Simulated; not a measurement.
# Te2Mo (2H monolayer): the gap up the ladder of methods

Which level of theory is worth its cost for the gap of Te2Mo (2H monolayer)?

Program: an electronic-structure code. Level of theory: density functionals, hybrids and G0W0, plane waves, PAW. Results are calculated unless marked as measured.

**The experiments to reproduce.**

- Gap 1.352 ± 0.003 eV: free-particle direct gap at K; magneto-absorption of Rydberg excitons; 4 K; monolayer (exfoliated monolayer encapsulated in hBN; kappa assumed 4.4) (“Revealing exciton masses and dielectric properties of monolayer semiconductors with high magnetic fields”, 2019, pmc:6744484).

- Gap 1.175 eV: optical gap, A:1s exciton energy at zero field; optical transmission; 4 K; monolayer (exfoliated monolayer encapsulated in hBN) (“Revealing exciton masses and dielectric properties of monolayer semiconductors with high magnetic fields”, 2019, pmc:6744484).

- Gap 1.9 eV: quasiparticle gap from dI/dV spectrum; scanning tunneling spectroscopy; 9 K; monolayer (MBE-grown monolayer on HOPG, 1H domain) on HOPG (“Electronic Janus lattice and kagome-like bands in coloring-triangular MoTe2 monolayers”, 2023, pmc:10562484).

- Gap 1.1 eV: direct optical gap (A exciton) from PL; photoluminescence; 300 K; monolayer (exfoliated monolayer on 90 nm SiO2/Si) on SiO2/Si (“Direct versus indirect band gap emission and exciton-exciton annihilation in atomically thin molybdenum ditelluride (MoTe2)”, 2016, arxiv:1602.03071).

Report form: the programs' logs are mostly left out.

## (1) The structure

The cell holds 3 atoms: 1 Mo and 2 Te. Its edges and angles: a = 3.444 Å, b = 3.444 Å, c = 30.500 Å, α = 90.0°, β = 90.0°, γ = 120.0°. Vacuum lies along c.

The structure was relaxed with PBEsol-D3(BJ). At the settings of the band run the largest force is still 0.09 eV/Å. The runs that relaxed it are not among those shown. Spin-orbit coupling is left out unless a step names it. The default PAW set here is soft_2. Its files were made with PBE. The Coulomb interaction is cut off across the vacuum.

## (2) PBEsol on the 6×6×1 mesh

The cheap functional maps the bands first; the places of the edges decide which points the dearer methods must see.

This step: DFT, PBEsol, plane waves, PAW.

input.yaml

```yaml
crystal:
  lattice:
    - [3.444357272, 0.0, 0.0]
    - [-1.722178636, 2.9829008973, 0.0]
    - [0.0, 0.0, 30.5]
  atoms:
    - { symbol: Mo, position: [0.3333333333, 0.6666666667, 0.5] }
    - { symbol: Te, position: [0.6666666667, 0.3333333333, 0.5595307511] }
    - { symbol: Te, position: [0.6666666667, 0.3333333333, 0.4404692489] }
  periodic: [true, true, false]
kpoints:
  mp_grid: { grid: [6, 6, 1] }
  band_path:
    path:
      - [0, 0, 0]
      - [0.5, 0, 0]
      - [0.3333333333333, 0.3333333333333, 0]
      - [0, 0, 0]
    npoints: 10
hamiltonian:
  xc: pbesol
scf:
  occupations: { method: fermi_dirac, width: 0.02 }
  n_extra_bands: 5
output:
  eigenvalues: true
  forces: true
  stress: true
  write_density: true
  write_potential: true
  elf: true
  volumetric_format: npy
```

On the command line:

```sh
$ dft run input.yaml --threads 3 --pin off --max-ram 92160MiB --backend cuda --events-out ev --progress --plain --runs-dir out --devices 1 --max-vram 13GiB
```

Wall time 7.1 s (1 × NVIDIA H100 80GB HBM3 (shared by 6 runs) with 3 threads of AMD EPYC 7R13 (Zen 3), shared host); peak memory 1 GiB; 9.7 s of CPU time.

Numbers from this step:

```yaml
filled_bands: 23
gap: 1.208 eV
valence_top_at: K
conduction_bottom_at: k = (0.200, 0.200, 0.000)
least_direct_gap: 1.319 eV
cell_height: 30.50 Å
thickness_between_outer_atoms: 3.631 Å
ionisation_potential_top_face: 4.884 eV
electron_affinity_top_face: 3.676 eV
```

The gap is indirect, with the least direct gap 0.11 eV higher.

## (3) PBEsol+SOC on the 6×6×1 mesh

The many-body steps leave out spin-orbit coupling, so its effect is taken from a two-component run, with twice the bands.

This step: DFT, PBEsol with spin-orbit coupling, plane waves, PAW.

input.yaml, the sections that differ from step 2:

```yaml
kpoints:
  mp_grid: { grid: [6, 6, 1] }
  band_path:
    path:
      - [0.0, 0.0, 0.0]
      - [0.5, 0.0, 0.0]
      - [0.3333333333, 0.3333333333, 0.0]
      - [0.2, 0.2, 0.0]
    npoints: 1
scf:
  occupations: { method: fermi_dirac, width: 0.02 }
  n_extra_bands: 10
magnetization:
  noncollinear: true
  spin_orbit: true
output:
  eigenvalues: true
  forces: true
  stress: true
# crystal, hamiltonian: as in step 2
```

Run time: 12 s. Hardware: 1 × NVIDIA H100 80GB HBM3 (shared by 6 runs) with 3 threads; peak memory 1.1 GiB.

This step gave:

```yaml
gap: 1.092 eV
valence_top_at: K
conduction_bottom_at: k = (0.200, 0.200, 0.000)
least_direct_gap: 1.183 eV
cell_height: 30.50 Å
thickness_between_outer_atoms: 3.631 Å
ionisation_potential_top_face: 4.756 eV
electron_affinity_top_face: 3.664 eV
```

The gap stands −0.12 eV against PBEsol.

## (4) HSE06 on the 6×6×1 mesh

HSE06 mixes in a quarter of exact exchange at short range. Exchange couples all pairs of k points, which makes a full band path dear, so levels are read on the mesh and at chosen points.

This step: DFT, HSE06, plane waves, PAW.

Changes to input.yaml since step 3:

```diff
@@ -20,12 +20,7 @@
 hamiltonian:
-  xc: pbesol
+  xc: hse06
 scf:
-  occupations: { method: fermi_dirac, width: 0.02 }
-  n_extra_bands: 10
-magnetization:
-  noncollinear: true
-  spin_orbit: true
+  occupations: { method: fixed }
+  n_extra_bands: 5
 output:
   eigenvalues: true
-  forces: true
-  stress: true
```

It took 28 s on 1 × NVIDIA H100 80GB HBM3 (shared by 6 runs) with 3 threads; peak memory 1.5 GiB; 30 s of CPU time.

This step gave:

```yaml
gap: 1.653 eV
valence_top_at: K
conduction_bottom_at: k = (0.200, 0.200, 0.000)
least_direct_gap: 1.800 eV
ionisation_potential_top_face: 5.139 eV
electron_affinity_top_face: 3.486 eV
```

The gap stands +0.44 eV against PBEsol.

## (5) G0W0@PBEsol, 9×9×1 mesh, 416 empty bands, screening to 70 eV

G0W0 replaces the xc potential by the self-energy, built once from these orbitals. Only a window of levels is corrected, while the sums run over the empty bands that the input names.

This step: G0W0 on PBEsol, plane waves, PAW.

input.yaml

```yaml
crystal:
  lattice:
    - [3.444357272, 0.0, 0.0]
    - [-1.722178636, 2.9829008973, 0.0]
    - [0.0, 0.0, 30.5]
  atoms:
    - { symbol: Mo, position: [0.3333333333, 0.6666666667, 0.5] }
    - { symbol: Te, position: [0.6666666667, 0.3333333333, 0.5595307511] }
    - { symbol: Te, position: [0.6666666667, 0.3333333333, 0.4404692489] }
  periodic: [true, true, false]
kpoints:
  mp_grid: { grid: [9, 9, 1] }
hamiltonian:
  xc: pbesol
scf:
  occupations: { method: fixed }
  convergence: { dr2_threshold: 1.0e-10 }
gw:
  n_empty_bands: 416
  ecut_chi: 70.0
  qp_bands: [v2, c2]
  qp_kpoints: band_edges
  screening: { model: contour_deformation }
```

It took 1.8 min on 1 × NVIDIA H100 80GB HBM3 (shared by 6 runs) with 3 threads; peak memory 2.2 GiB; 2.9 min of CPU time.

Numbers from this step:

* bands summed: 439
* plane waves in the screening matrix: 431
* G0W0 gap on the mesh: 1.747 eV
* k of the valence top: 0.3333, 0.3333, 0
* k of the conduction bottom: 0.1111, 0.2222, 0
* starting gap on the mesh: 1.310 eV
* least direct G0W0 gap on the computed points: 1.887 eV

The gap on the mesh goes from 1.31 eV to 1.75 eV, a correction of +0.44 eV. Between the two edge states, bare exchange in place of the xc potential would open the gap by 4.18 eV, and correlation takes back 3.74 eV. The start differs from the 1.21 eV found before because this mesh misses an edge.

## (6) The ladder

Times are wall times on 1 × NVIDIA H100 80GB HBM3 (shared by 6 runs) with 3 threads of AMD EPYC 7R13 (Zen 3), shared host, good to a factor of about two. G0W0 rows are gaps on the mesh, lowered by the amount that the mesh misses the start's edges, a rough step that assumes the same correction there, and left as they are where G0W0 moved an edge. Each GW time includes its own self-consistent start, and the row with a band path holds that path's cost.

```
      level   mesh  empty bands, cutoff  gap (eV)  least direct gap (eV)     time
     PBEsol  6×6×1                    -      1.21                   1.32    7.1 s
 PBEsol+SOC  6×6×1                    -      1.09                   1.18     12 s
      HSE06  6×6×1                    -      1.65                   1.80     28 s
G0W0@PBEsol  9×9×1           416, 70 eV      1.64                      -  1.8 min
```

## (7) Results

```json
{"PBEsol": "1.21 eV", "PBEsol+SOC": "1.09 eV", "HSE06": "1.65 eV", "G0W0@PBEsol": "1.64 eV (439 bands)", "how G0W0 is read": "gap on the mesh, lowered by the amount that the mesh misses the start's edges, a rough step that assumes the same correction there", "known limits": "not at the basis limit; coarse mesh for a sheet; no spin-orbit coupling"}
```

In words: The lowest rung within 0.25 eV of G0W0@PBEsol is HSE06 (1.65 eV). Of the functionals, HSE06 lies nearest G0W0@PBEsol (+0.01 eV), at 0.26 times its time. Spin-orbit coupling changes the PBEsol gap by −0.12 eV; only rows marked SOC hold it. Against experiment, by G0W0@PBEsol: the direct gap of 1.89 eV lies +0.53 eV from the measured 1.352 ± 0.003 eV (electronic, 4 K, encapsulated, 2019); the direct gap of 1.89 eV lies +0.71 eV from the measured 1.175 eV (exciton, 4 K, encapsulated, 2019); the gap of 1.64 eV lies −0.26 eV from the measured 1.9 eV (electronic, 9 K, on HOPG, 2023); the direct gap of 1.89 eV lies +0.79 eV from the measured 1.1 eV (exciton, 300 K, on SiO2/Si, 2016). An exciton line or allowed optical edge lies below the quasiparticle gap by the binding energy; a forbidden edge can push the onset above it. The computed sheet is free-standing; a substrate or cover screens it further and lowers both gap and binding, while the exciton line moves little. The calculation has static nuclei and no excitons; a measured gap holds zero-point and thermal motion, which mostly lowers it. Bands and cutoff are finite, so the gap is not at the basis limit. The miss can reach some tenths of an eV and take either sign; the mesh is an error of its own. The mesh in the plane is coarse for a sheet; gap and any exciton binding can still move on denser ones.

[Paths, hosts, dates, memory and timing lines, banners, echoed tables and standing remarks are left out of the program output.]

[Logs are printed without paths, hosts, clocks, repeated set-up lines and the standing remarks that a program may print on its own settings, such as how far it seeks lower states.]

[Runs of the session that timed out or met a known fault of the program may be left out.]

[Cells called generated may have been cut or substituted from an entry of the Crystallography Open Database or the Materials Project.]

[Hosts, paths, dates, database ids (printed as entryN), source tags and the programs' standing remarks are cut or masked in the printed files.]
